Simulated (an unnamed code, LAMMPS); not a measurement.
# Molecular dynamics of glassy 80SiO2-20Li2O (mol %) (75 atoms)

Aim: follow glassy 80SiO2-20Li2O (mol %) (75 atoms) for a short time with forces from DFT, then look at structure and electrons in the last frame.

Main program and level: unnamed code; Kohn-Sham DFT, PBE, PAW (set soft_2), plane waves.

## (1) The starting structure

The cell holds 75 atoms: 20 Si, 10 Li and 45 O. Its edges and angles: a = 9.737 Å, b = 9.737 Å, c = 9.737 Å, α = 90.0°, β = 90.0°, γ = 90.0°. 75 atoms (20 Si, 10 Li, 45 O) placed at random at 2.26 g/cm³, melted at 4000 K for 10 ps at fixed volume with the Morse and Coulomb pair potential with partial charges (Pedone, Malavasi, Menziani, Cormack and Segre, J. Phys. Chem. B 110, 11780 (2006)). Quenched from 1800 K to 300 K at 20 K/ps and fixed volume, held 10 ps at zero pressure.

Limits known from the start: The quench rate of 20 K/ps far exceeds what a furnace or splat quench reaches, so expect more defects and frozen-in strain than in a real sample. The network of bonds at the start is that of the classical potential that made the cell. The Brillouin zone is sampled at Γ only, in a cell whose shortest periodic width is 10 Å.

## (2) How the cell was made

A classical potential makes the cell.

This step: classical MD, Morse and Coulomb pair potential with partial charges (Pedone, Malavasi, Menziani, Cormack and Segre, J. Phys. Chem. B 110, 11780 (2006)) (LAMMPS 22 Jul 2025 - Update 4).

Contents of in.lmp:

```
# melt-quench of Si20Li10O45
units metal
atom_style charge
boundary p p p
region box block 0 9.9741 0 9.9741 0 9.9741
create_box 3 box
mass 1 28.0850   # Si
mass 2 6.9400   # Li
mass 3 15.9990   # O
create_atoms 1 random 20 551751 NULL overlap 1.5 maxtry 2000
create_atoms 2 random 10 551758 NULL overlap 1.5 maxtry 2000
create_atoms 3 random 45 551765 NULL overlap 1.5 maxtry 2000
pair_style hybrid/overlay pedone 5.5 coul/long 8.0
pair_coeff * * coul/long
pair_coeff 1 3 pedone 0.340554 2.006700 2.100000 1   # Si-O
pair_coeff 2 3 pedone 0.001114 3.429506 2.681360 1   # Li-O
pair_coeff 3 3 pedone 0.042395 1.379316 3.618701 22   # O-O
set type 1 charge 2.4
set type 2 charge 0.6
set type 3 charge -1.2
kspace_style pppm 1.0e-4
neigh_modify delay 0 every 1 check yes
thermo_style custom step time temp pe press density
thermo_modify norm yes
timestep 0.002
thermo 100
min_style cg
minimize 1e-4 1e-4 200 2000
reset_timestep 0
velocity all create 4000 551752 mom yes dist gaussian
fix lim all nve/limit 0.05
fix lan all langevin 4000 4000 0.2 551753 zero yes
thermo 500
run 1000 post no
# [... 19 lines left out ...]
fix md all nvt temp 1800 300 0.2
run 37500 post no
unfix md
thermo 1666
fix md all npt temp 300 300 0.2 iso 0 0 2
run 5000 post no
unfix md
write_dump all custom glass.dump id type xs ys zs modify sort id
```

Run with:

```bash
> lmp -in in.lmp -log none -nocite
```

Numbers of over 12 decimals in the logs are rounded to 6 here.

The log of the run:

```text
LAMMPS (22 Jul 2025 - Update 4)
Created orthogonal box = (0 0 0) to (9.9741 9.9741 9.9741)
Created 20 atoms
Created 10 atoms
Created 45 atoms
PPPM initialization ...
  G vector (1/distance) = 0.3904431
  grid = 12 12 12
  estimated relative force accuracy = 3.8926632e-05
   Step          Time           Temp          PotEng         Press         Density
         0   0              0             -4.22227        607901.6       2.2610019
        97   0.194          0             -14.89473      -22957.287      2.2610019
97 steps with 75 atoms
Minimization stats:
  Stopping criterion = energy tolerance
  Energy initial, next-to-last, final =
     -4.22226996643871    -14.89381447026  -14.8947303609742
  Force two-norm initial, final = 259.86332 1.9901839
  Iterations, force evaluations = 97 139
   Step          Time           Temp          PotEng         Press         Density
         0   0              4000          -14.89473       18229.157      2.2610019
       500   1              2004.691      -14.746555     -2284.0346      2.2610019
      1000   2              1838.5866     -14.741016     -652.59762      2.2610019
1000 steps with 75 atoms
   Step          Time           Temp          PotEng         Press         Density
[... 2 lines left out ...]
      2499   4.998          4039.7699     -14.516495      41180.444      2.2610019
      3332   6.664          4002.5117     -14.214291      35081.999      2.2610019
      4165   8.33           4398.4943     -14.41944       20545.878      2.2610019
      4998   9.996          3921.1528     -14.409081      33955.188      2.2610019
      5831   11.662         3701.1917     -14.307865      31621.51       2.2610019
[... 1 line left out ...]
5000 steps with 75 atoms
   Step          Time           Temp          PotEng         Press         Density
[... 5 lines left out ...]
5000 steps with 75 atoms
   Step          Time           Temp          PotEng         Press         Density
[... 6 lines left out ...]
5000 steps with 75 atoms
== T1800: mean square displacement over the hold 6.11 A^2
   Step          Time           Temp          PotEng         Press         Density
[... 12 lines left out ...]
37500 steps with 75 atoms
   Step          Time           Temp          PotEng         Press         Density
[... 1 line left out ...]
     54978   109.956        293.04761     -15.01498       909.60133      2.4099458
     56644   113.288        302.11914     -15.018338      17864.07       2.4374831
     58310   116.62         328.11799     -15.018636     -839.33862      2.4252523
     58500   117            263.05572     -15.022231      6607.9126      2.4304865
5000 steps with 75 atoms
```

## (3) Dynamics at 900 K

Without a thermostat the total energy must stay constant, which tests forces and time step. The time step is 1.0 fs.

Contents of input.yaml:

```yaml
crystal:
  lattice:
    - [9.73665, 0.0, 0.0]
    - [0.0, 9.73665, 0.0]
    - [0.0, 0.0, 9.73665]
  atoms:
    - { symbol: Si, position: [0.9952, 0.36552, 0.60835] }
    - { symbol: Si, position: [0.95677, 0.45778, 0.0714] }
    - { symbol: Si, position: [0.51421, 0.59898, 0.1171] }
    - { symbol: Si, position: [0.7233, 0.08427, 0.96842] }
    - { symbol: Si, position: [0.00365, 0.19929, 0.87706] }
    - { symbol: Si, position: [0.6993, 0.84725, 0.15944] }
    - { symbol: Si, position: [0.44022, 0.97973, 0.84746] }
    - { symbol: Si, position: [0.17474, 0.94375, 0.99981] }
    - { symbol: Si, position: [0.06015, 0.04215, 0.26608] }
    - { symbol: Si, position: [0.60833, 0.29753, 0.17969] }
    - { symbol: Si, position: [0.78852, 0.69939, 0.4128] }
    - { symbol: Si, position: [0.82797, 0.56995, 0.79726] }
    - { symbol: Si, position: [0.48433, 0.59168, 0.41642] }
    - { symbol: Si, position: [0.28189, 0.2759, 0.18962] }
    - { symbol: Si, position: [0.37784, 0.07813, 0.56137] }
    - { symbol: Si, position: [0.11092, 0.69667, 0.80289] }
    - { symbol: Si, position: [0.29595, 0.45992, 0.9187] }
    - { symbol: Si, position: [0.27688, 0.37625, 0.47668] }
    - { symbol: Si, position: [0.26882, 0.7836, 0.50684] }
    - { symbol: Si, position: [0.85894, 0.285, 0.324] }
    - { symbol: Li, position: [0.61409, 0.77836, 0.64145] }
    - { symbol: Li, position: [0.96293, 0.87581, 0.55493] }
    - { symbol: Li, position: [0.54018, 0.0979, 0.33286] }
    - { symbol: Li, position: [0.26588, 0.23873, 0.74155] }
    - { symbol: Li, position: [0.08028, 0.53419, 0.34688] }
    - { symbol: Li, position: [0.49792, 0.6535, 0.83616] }
    - { symbol: Li, position: [0.54485, 0.4466, 0.6913] }
    - { symbol: Li, position: [0.02733, 0.72299, 0.24275] }
    - { symbol: Li, position: [0.70317, 0.99088, 0.46852] }
    - { symbol: Li, position: [0.24156, 0.63609, 0.19922] }
    - { symbol: O, position: [0.67602, 0.20675, 0.06897] }
    - { symbol: O, position: [0.88542, 0.40426, 0.21696] }
    - { symbol: O, position: [0.66617, 0.59468, 0.76877] }
    - { symbol: O, position: [0.4102, 0.57863, 0.99318] }
    - { symbol: O, position: [0.92356, 0.61364, 0.43505] }
    - { symbol: O, position: [0.76376, 0.94514, 0.04556] }
    - { symbol: O, position: [0.33646, 0.98086, 0.98579] }
    - { symbol: O, position: [0.61018, 0.93297, 0.26254] }
    - { symbol: O, position: [0.05435, 0.24677, 0.72523] }
    - { symbol: O, position: [0.19809, 0.71029, 0.37582] }
    - { symbol: O, position: [0.92046, 0.14807, 0.24537] }
    - { symbol: O, position: [0.42101, 0.45589, 0.48587] }
    - { symbol: O, position: [0.17928, 0.74866, 0.64642] }
    - { symbol: O, position: [0.36166, 0.06744, 0.72658] }
    - { symbol: O, position: [0.69351, 0.2773, 0.32083] }
    - { symbol: O, position: [0.30918, 0.94389, 0.49693] }
    - { symbol: O, position: [0.65099, 0.60401, 0.41052] }
    - { symbol: O, position: [0.76573, 0.80917, 0.52323] }
    - { symbol: O, position: [0.9238, 0.30177, 0.47218] }
    - { symbol: O, position: [0.17938, 0.14925, 0.22235] }
    - { symbol: O, position: [0.09835, 0.9268, 0.14467] }
    - { symbol: O, position: [0.38047, 0.40361, 0.79246] }
    - { symbol: O, position: [0.52968, 0.09002, 0.53087] }
    - { symbol: O, position: [0.44708, 0.24311, 0.21058] }
    - { symbol: O, position: [0.80452, 0.76626, 0.26331] }
    - { symbol: O, position: [0.23842, 0.3873, 0.30758] }
    - { symbol: O, position: [0.43489, 0.6072, 0.25741] }
    - { symbol: O, position: [0.17275, 0.54744, 0.84921] }
    - { symbol: O, position: [0.01353, 0.32092, 0.98226] }
    - { symbol: O, position: [0.85146, 0.52041, 0.96356] }
    - { symbol: O, position: [0.15376, 0.81359, 0.90832] }
    - { symbol: O, position: [0.59158, 0.45381, 0.13471] }
    - { symbol: O, position: [0.10837, 0.08151, 0.93273] }
    - { symbol: O, position: [0.58333, 0.04036, 0.89188] }
    - { symbol: O, position: [0.41779, 0.70834, 0.50474] }
    - { symbol: O, position: [0.28652, 0.35042, 0.03764] }
    - { symbol: O, position: [0.14309, 0.42906, 0.559] }
    - { symbol: O, position: [0.0602, 0.56575, 0.11473] }
    - { symbol: O, position: [0.60449, 0.729, 0.10457] }
    - { symbol: O, position: [0.294, 0.21705, 0.50971] }
    - { symbol: O, position: [0.84379, 0.1486, 0.87545] }
    - { symbol: O, position: [0.0304, 0.99202, 0.4146] }
    - { symbol: O, position: [0.89316, 0.45128, 0.70092] }
    - { symbol: O, position: [0.4634, 0.83439, 0.78575] }
    - { symbol: O, position: [0.94565, 0.68799, 0.78618] }
kpoints:
  mp_grid: { grid: [1, 1, 1] }
hamiltonian:
  xc: pbe
scf:
  occupations: { method: gaussian, width: 0.05 }
output:
  forces: true
  stress: true
md:
  timestep: 1.0
  n_steps: 444
  ensemble: nve
  temperature: 900
  initial_velocities: maxwell_boltzmann
  seed: 8193
```

Run with:

```bash
> dft run input.yaml --threads 4 --pin off --max-ram 8192MiB --backend cpu --events-out ev --progress --plain --runs-dir out
```

The log of the run:

```text
Warning: md: disabling space-group detection — thermal motion breaks the input geometry's symmetry, so no spatial operation reduces the k-mesh or symmetrises the density; time reversal is kept, so that k and −k are solved as one point where they differ and the mesh holds both, and exact exchange and, on two spinor components, a DFT+U term hold to it where the run has them: [...]
Warning: output.stress: scf.convergence.dr2_threshold = 7.5e-8 eV (the default of an md: trajectory) is looser than the 7.5e-9 eV advised for a printed stress (1e-10 eV for each atom of the cell: 75). What an SCF threshold leaves in a stress goes as its square root, and in the free energy as the threshold itself, and one threshold admits the most on a small cell: [...]
Engine: dft, aarch64-unknown-linux-gnu
Pseudopotentials: kind: paw
Pseudopotential: Si, paw, valence charge 4, recommended cutoff 420 eV (normal), Si.paw
Pseudopotential: Li, paw, valence charge 3, recommended cutoff 420 eV (normal), Li.paw
Pseudopotential: O, paw, valence charge 6, recommended cutoff 420 eV (normal), O.paw
[... 5 lines on functional and potentials left out ...]
Crystal: 75 atoms, lattice volume = 923.057 Å³
Basis set: ecut = 420 eV, 17941 PW (Γ), exchange–correlation on 144×144×144 points (8 copies of the dense FFT grid, shifted against one another)
Bands: 265, of which v1, the nominal top of the filled ones, is band 190 counted from 1 (189 counted from 0)
Symmetry: 1 space group operations
k-points: 1
[... 7 lines on functional and potentials left out ...]
Initial density: superposition of atomic densities (neutral atoms: chi_scale 0, normalization atom), corrected by the library's trained network
Initial wavefunctions: pseudopotential atomic-orbital guess
Functional: x = pbe(κ = 0.804, μ = 0.219515), c = pbe(β = 0.066725)
SCF iter   1: F=—  HF=-40372.932557 eV  |F-HF|=—  |Δ(HF+E_count)|=         —  Δρ=2.39e-3  dr2=8.62e-2  ethr=1.77e-3  ⟨swp⟩=6.0  Hψ=1267  notcnv=0  defer=37
preconditioner: auto → Resta (q_TF=auto, 2.353 Å⁻¹)  ε∞=3.0  [insulator: Δε(μ)=3.624 eV  Ē_g=16.260 eV  σ=0.050 eV  W_gap=1.00  n_scr=202 (ndim 8)  ℏωp=23.2 eV  f_vac=0.134  D(μ)=0.00/eV (n_scr^D=0)  ε∞_Penn≈3.0]
SCF iter   2: F=—  HF=-40372.923662 eV  |F-HF|=—  |Δ(HF+E_count)|=   8.90e-3  Δρ=1.26e-3  dr2=1.97e-2  ethr=2.27e-5  ⟨swp⟩=2.0  Hψ=448  notcnv=0  defer=66
SCF iter   3: F=—  HF=-40372.922868 eV  |F-HF|=—  |Δ(HF+E_count)|=   7.94e-4  Δρ=5.46e-4  dr2=5.35e-3  ethr=5.19e-6  ⟨swp⟩=2.0  Hψ=335  notcnv=0  defer=66
SCF iter   4: F=—  HF=-40372.922138 eV  |F-HF|=—  |Δ(HF+E_count)|=   7.30e-4  Δρ=2.09e-4  dr2=4.26e-4  ethr=1.41e-6  ⟨swp⟩=2.0  Hψ=337  notcnv=0  defer=66
SCF iter   5: F=—  HF=-40372.922155 eV  |F-HF|=—  |Δ(HF+E_count)|=   1.66e-5  Δρ=1.08e-4  dr2=9.36e-5  ethr=1.12e-7  ⟨swp⟩=2.0  Hψ=344  notcnv=0  defer=66
SCF iter   6: F=—  HF=-40372.922121 eV  |F-HF|=—  |Δ(HF+E_count)|=   3.39e-5  Δρ=2.75e-5  dr2=6.17e-6  ethr=2.46e-8  ⟨swp⟩=2.0  Hψ=384  notcnv=0  defer=66
SCF iter   7: F=—  HF=-40372.923334 eV  |F-HF|=—  |Δ(HF+E_count)|=   1.21e-3  Δρ=1.34e-5  dr2=1.43e-6  ethr=1.62e-9  ⟨swp⟩=2.0  Hψ=411  notcnv=0  defer=69
SCF iter   8: F=—  HF=-40372.923334 eV  |F-HF|=—  |Δ(HF+E_count)|=   5.56e-7  Δρ=5.03e-6  dr2=2.20e-7  ethr=3.77e-10  ⟨swp⟩=2.0  Hψ=342  notcnv=0  defer=69
SCF iter   9: F=-40372.923334 eV  HF=-40372.923334 eV  |F-HF|=1.10e-8  |Δ(HF+E_count)|=   8.41e-8  Δρ=1.67e-6  dr2=2.55e-8  ethr=1.97e-11  ⟨swp⟩=4.0  Hψ=777  notcnv=0
SCF 1 converged in 9 iterations: F = -40372.923334 eV  dr2 = 2.55e-8
[... from here on, the SCF cycles and remarks between the steps are left out, and one step in 2 is shown ...]
md step     0: t =     0.00 fs  T =   900.0 K  F+E_penalty+E_count = -40372.92333417 eV  E_kin = 8.608716 eV  conserved = -40364.31461825 eV  P_inst = 7.2058 GPa  (9 SCF iters)
[...]
md step    11: t =    11.00 fs  T =   952.6 K  F+E_penalty+E_count = -40373.42740431 eV  E_kin = 9.111851 eV  conserved = -40364.31555367 eV  P_inst = 3.2408 GPa  (4 SCF iters)
md step    13: t =    13.00 fs  T =   943.7 K  F+E_penalty+E_count = -40373.34201358 eV  E_kin = 9.026331 eV  conserved = -40364.31568257 eV  P_inst = 2.1245 GPa  (4 SCF iters)
md step    15: t =    15.00 fs  T =   898.2 K  F+E_penalty+E_count = -40372.90483204 eV  E_kin = 8.591579 eV  conserved = -40364.31325350 eV  P_inst = 1.1180 GPa  (4 SCF iters)
md step    17: t =    17.00 fs  T =   828.0 K  F+E_penalty+E_count = -40372.23058415 eV  E_kin = 7.920358 eV  conserved = -40364.31022572 eV  P_inst = 0.2676 GPa  (4 SCF iters)
md step    19: t =    19.00 fs  T =   750.1 K  F+E_penalty+E_count = -40371.48294180 eV  E_kin = 7.174949 eV  conserved = -40364.30799295 eV  P_inst = -0.4136 GPa  (4 SCF iters)
md step    21: t =    21.00 fs  T =   678.0 K  F+E_penalty+E_count = -40370.79183675 eV  E_kin = 6.485244 eV  conserved = -40364.30659269 eV  P_inst = -0.9325 GPa  (4 SCF iters)
md step    23: t =    23.00 fs  T =   620.9 K  F+E_penalty+E_count = -40370.24480750 eV  E_kin = 5.939459 eV  conserved = -40364.30534872 eV  P_inst = -1.3130 GPa  (4 SCF iters)
md step    25: t =    25.00 fs  T =   587.0 K  F+E_penalty+E_count = -40369.91879248 eV  E_kin = 5.614573 eV  conserved = -40364.30421964 eV  P_inst = -1.5947 GPa  (4 SCF iters)
[...]
md step   437: t =   437.00 fs  T =   685.7 K  F+E_penalty+E_count = -40370.86908629 eV  E_kin = 6.558694 eV  conserved = -40364.31039183 eV  P_inst = 1.0079 GPa  (3 SCF iters)
md step   439: t =   439.00 fs  T =   677.9 K  F+E_penalty+E_count = -40370.79255685 eV  E_kin = 6.484693 eV  conserved = -40364.30786414 eV  P_inst = 1.2275 GPa  (4 SCF iters)
md step   441: t =   441.00 fs  T =   683.8 K  F+E_penalty+E_count = -40370.84897066 eV  E_kin = 6.540239 eV  conserved = -40364.30873116 eV  P_inst = 1.3550 GPa  (4 SCF iters)
md step   443: t =   443.00 fs  T =   699.6 K  F+E_penalty+E_count = -40371.00302174 eV  E_kin = 6.692301 eV  conserved = -40364.31072100 eV  P_inst = 1.3787 GPa  (4 SCF iters)
md step   444: t =   444.00 fs  T =   707.8 K  F+E_penalty+E_count = -40371.08153102 eV  E_kin = 6.770565 eV  conserved = -40364.31096570 eV  P_inst = 1.3581 GPa  (8 SCF iters)
SCF converged after 8 iterations
Free energy (F): -40371.081531 eV
Harris-Foulkes:  -40371.081531 eV  (|F-HF|=1.10e-8)
Internal energy: -40371.081531 eV  (E = F + TS)
E sigma→0 (E₀):  -40371.081531 eV
Fermi energy:    5.609441 eV
--- Per-component energies (eV) ---
  E_band       = -2290.581758
  E_kinetic    = 9123.507305
  E_local      = -24420.626151  (includes V_loc(G=0)·N_el)
  E_nonlocal   = 2306.482491
  E_hartree    = 8942.001789
  E_xc         = -4567.351282
  E_vxc        = -5358.554052  (∫ρ·V_xc dr)
  E_paw        = -17614.756800  (= ΣΔE_a)
  E_vpaw       = -1825.513574  (= ΣTr[D̂ρ^β])
  E_aug_tail   = 0.113933  (compensation charges beyond the density's cutoff)
  E_ewald      = -14140.452816
  E_smearing   = -0.000000  (= −TS)
  E_closure    = 0.000000  (closes the sum)
  Σ components = -40371.081531   (vs F -40371.081531, Δ=0.00e0)
--- Forces (eV/Å), atoms counted from 1 ---
  atom   1  Si    -1.81846974    -0.56036126    -0.23733879
  atom   2  Si    -1.03611723     1.21118788    -3.49961786
  atom   3  Si     0.17306064    -2.47581899    -1.37652225
  atom   4  Si     1.39830511     1.19461810    -0.66421412
  atom   5  Si     0.69707562    -1.10657727    -1.69465883
  atom   6  Si     2.76886256    -1.59997813    -0.82636999
  atom   7  Si    -1.17599057    -1.13087197    -2.44666309
  atom   8  Si     0.24059198    -1.66274665     0.78113928
  atom   9  Si     1.86676435    -2.33472800    -2.84113040
  atom  10  Si     2.07642320     1.10092094     0.44617772
  atom  11  Si    -1.00982102    -0.16008202    -0.96258390
  atom  12  Si     2.23933500    -0.70855183    -1.24379154
  atom  13  Si     2.11899794    -0.74805709    -0.69244723
  atom  14  Si     1.49594156     1.39652468     0.70667025
[...]
atom  74  O      0.28762235    -0.41307997    -0.23429730
  atom  75  O     -3.40401217    -1.86623263     0.71071634
  max |Σ_I F_I| component: 9.59e-5 eV/Å
--- Stress (GPa, compression-positive) ---
        2.830416      -1.325946       1.184172
       -1.325948       0.722164      -0.227452
        1.184175      -0.227461      -1.860275
  P = ⅓ Tr σ = 0.5641 GPa (5.641 kbar)
--- MD trajectory: 444 steps, t = 0.0 → 444.0 fs ---
  final state: T = 707.8 K   F+E_penalty+E_count = -40371.08153102 eV   E_kin = 6.770565 eV
  conserved energy: peak-to-peak 1.260e-2 eV (1.680e-4 eV/atom) over 444.0 fs
```

Wall time 24 min (4 threads of Arm Neoverse V2, shared host); peak memory 1.1 GiB.

The column dr2 measures how far the density is from self-consistency, as an energy; F and HF (Harris–Foulkes) agree once it is small.

The program notes that the SCF threshold is loose for the stress and it switched symmetry off.

Rows from the run:

```csv
time (fs),T (K),potential (meV/atom),conserved (meV/atom)
0.0,900,0.0,0.00
30.0,627,34.9,0.10
59.0,717,23.4,0.09
89.0,726,22.2,0.09
118.0,862,4.9,0.09
148.0,850,6.4,0.06
178.0,778,15.7,0.09
207.0,723,22.6,0.09
237.0,656,31.3,0.14
266.0,734,21.3,0.06
296.0,788,14.3,0.04
326.0,775,16.1,0.10
355.0,775,16.0,0.06
385.0,904,-0.5,0.05
414.0,843,7.4,0.06
444.0,708,24.6,0.05
```

Mean square displacement from the first frame to the last: Si 0.062 Å², Li 1.0 Å², O 0.13 Å².

Mean square displacement against time lag:

```csv
time lag (fs),Li (Å²),O (Å²),Si (Å²)
1.0,3.1e-4,1.2e-4,6.6e-5
10.0,0.0292,0.0109,0.00587
19.0,0.0939,0.0311,0.0159
28.0,0.172,0.0518,0.0243
37.0,0.246,0.0730,0.0317
47.0,0.314,0.0955,0.0402
56.0,0.364,0.110,0.0474
65.0,0.411,0.122,0.0544
74.0,0.455,0.137,0.0621
83.0,0.495,0.154,0.0694
93.0,0.530,0.171,0.0766
102.0,0.550,0.185,0.0841
111.0,0.561,0.199,0.0920
120.0,0.565,0.211,0.0976
129.0,0.565,0.220,0.101
139.0,0.563,0.228,0.104
148.0,0.561,0.235,0.107
157.0,0.560,0.241,0.111
166.0,0.562,0.244,0.112
175.0,0.567,0.244,0.112
185.0,0.577,0.244,0.111
194.0,0.588,0.242,0.109
203.0,0.603,0.239,0.108
212.0,0.623,0.236,0.106
222.0,0.652,0.234,0.103
```

Over the second half of 444 fs the temperature averages 788 K with swings of 68 K r.m.s. The conserved energy stays within 0.17 meV/atom, peak to peak. From first frame to last Li has the largest mean square displacement, 1.0 Å² at the end; the farthest move is 1.71 Å. The count of bonds goes from 116 in the first frame to 115 in the last, by one set of cutoffs: 10 pairs passed out of them and 9 came within. The run spans 0.44 ps, too short for its means to be equilibrium values.

[end of part 1 of 2]

[Logs are printed without paths, hosts, clocks, repeated set-up lines and the standing remarks that a program may print on its own settings, such as how far it seeks lower states.]

[Hosts, paths, dates, database ids (printed as entryN), source tags and the programs' standing remarks are cut or masked in the printed files.]
